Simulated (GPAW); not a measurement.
AlGaAs2 (R3m), treated twice.

Symmetry: R3m, No. 160, trigonal system. The conventional cell has a = 4.011 Å, b = 4.011 Å, c = 19.638 Å, α = 90.00°, β = 90.00°, γ = 120.00°. Nearest to Al lie 4 As at 2.45 to 2.46 Å. Ga has 4 As at 2.46 Å nearest. Nearest to As lie 1 Al at 2.46 Å and 3 Ga at 2.46 Å. As has 3 Al at 2.45 Å and 1 Ga at 2.46 Å nearest. Farther neighbours are not listed.

```xyz
4
Lattice="2.0057 1.1580 6.5459 -2.0057 1.1580 6.5459 0.0000 -2.3159 6.5459" Properties=species:S:1:pos:R:3 pbc="T T T"
Al    0.0000    0.0000   19.6329
Ga    0.0000    0.0000    9.8213
As    0.0000    0.0000    2.4516
As    0.0000    0.0000   12.2788
```

The cell and positions are those that the Materials Project relaxed with its own functionals (PBE, PBE+U or r2SCAN), kept fixed.

The first (GPAW, G0W0 on LDA, PAW, 4×4×4 mesh, 68 bands, screening to 48 eV, Godby-Needs plasmon pole) moved the gap on the mesh from 0.74 eV to 1.76 eV.

**Question.** What gap does the second give (GPAW, one-shot HSE06 on LDA, PAW, 4×4×4 mesh, static)?

1.63 eV, that is −0.13 eV from the first. A hybrid holds a fixed share of exchange, and no screening is computed.

Measured cost of this study's runs, whether or not they are used above (GPAW, AlGaAs2, 4 atoms, cutoff 450 eV), all on 4 MPI ranks of Arm Neoverse V1, shared host:

| run | level | k-mesh | bands | screening cutoff | frequencies | wall time |
| --- | --- | --- | --- | --- | --- | --- |
| SCF | LDA | 8×8×8 | – | – | – | 29 s |
| states at fixed density | LDA | 4×4×4 | 158 | – | – | 54 s |
| G0W0 | LDA | 4×4×4 | 68 | 48 eV | plasmon pole | 79 s |
| hybrid levels | HSE06 on LDA | 4×4×4 | – | – | – | 4.3 s |

Each time is that of one step. Some steps read the files of earlier runs, which need not all be listed here.

[Paths, hosts, dates, memory and timing lines, banners, echoed tables and standing remarks are left out of the program output.]

[Logs are printed without paths, hosts, clocks, repeated set-up lines and the standing remarks that a program may print on its own settings, such as how far it seeks lower states.]

[Runs of the session that timed out or met a known fault of the program may be left out.]

[Hosts, paths, dates, database ids (printed as entryN), source tags and the programs' standing remarks are cut or masked in the printed files.]
